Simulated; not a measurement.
## SiC (Moissanite 3C, F-43m): heat capacity C_V against temperature, fitted and tested on a withheld row

System: SiC (Moissanite 3C, F-43m), 1 Si and 1 C in the cell. Cell as run: a = 3.061, b = 3.061, c = 3.061 Å, angles 60.0, 60.0, 60.0°, 2 atoms. From the study “SiC (Moissanite 3C, F-43m): from the cell to its phonons”.

Method: DFT LDA, scalar-relativistic, plane waves, PAW; PAW set soft_1. Settings shared by all rows: cutoff 420 eV, 12×12×12 k-mesh, 4×4×4 q-mesh, fixed occupations, PAW set soft 1. The program's warnings: phonon interpolation lacks quadrupole term. Without the field, the optical modes at Γ form one degenerate level at 798 cm⁻¹. With the macroscopic field of the longitudinal modes the top of the zone-centre spectrum lies at 973 cm⁻¹, against 798 cm⁻¹ without it. These are harmonic frequencies at zero temperature: anharmonic shifts, linewidths and thermal expansion are left out.

Harmonic thermodynamic functions per atom, from the density of states. Interpolated from a 4×4×4 q mesh.

The table, with one value held back:

```csv
temperature (K),heat capacity C_V (J/mol-atom/K)
0,0.00
50,0.26
100,2.21
200,8.19
300,13.42
400,16.99
500,19.27
600,20.75
700,21.74
800,22.42
900,?
1000,23.28
```

Q: Choose a law, fit it, and give the withheld heat capacity C_V (temperature = 900 K).

**Law.** At high temperature the harmonic heat capacity approaches 3R as C_V = 3R (1 − Θ²/20T²), a straight line in 1/T², with Θ the second-moment Debye temperature. Only rows above 0.85 × 3R are used. In symbols, C_V = c0 + c1 (10⁴/T²), with heat capacity C_V in J/mol-atom/K.

**Fit.** Least squares on 3 rows: the means are 0.0153443 for 10⁴/T² and 22.48 for the value; the sums about the means are Sxx = 5.4281e-5 and Sxy = -0.00803942. So c1 = Sxy/Sxx = -148.106 and c0 = 22.48 − c1 × 0.0153443 = 24.7526.

```csv
temperature (K),10⁴/T²,computed,fit,computed − fit
700,0.020408,21.74,21.730,0.010
800,0.015625,22.42,22.438,-0.018
1000,0.01,23.28,23.272,0.008
```

The intercept, 24.75, stands against 3R = 24.94 J/(mol K). From the slope, Θ = √(−20 × 10⁴ c1 / c0) = 1090 K. The 1/T⁴ term that the line leaves out flattens the slope, so this Θ is somewhat low.

**Prediction.** At temperature = 900 K, 10⁴/T² = 0.012346, so the law predicts 22.924 J/mol-atom/K. The computed value is 22.92 J/mol-atom/K, within one unit of its last digit of the prediction. The row lies between fitted rows, so this is an interpolation.

Measured cost: 23 s on 8 threads of Intel Xeon at 2.60GHz (Ice Lake), shared host (DFPT phonons, LDA, SiC, 2 atoms, k-mesh 12×12×12, cutoff 420 eV, q-mesh 4×4×4).

[Logs are printed without paths, hosts, clocks, repeated set-up lines and the standing remarks that a program may print on its own settings, such as how far it seeks lower states.]

[Hosts, paths, dates, database ids (printed as entryN), source tags and the programs' standing remarks are cut or masked in the printed files.]
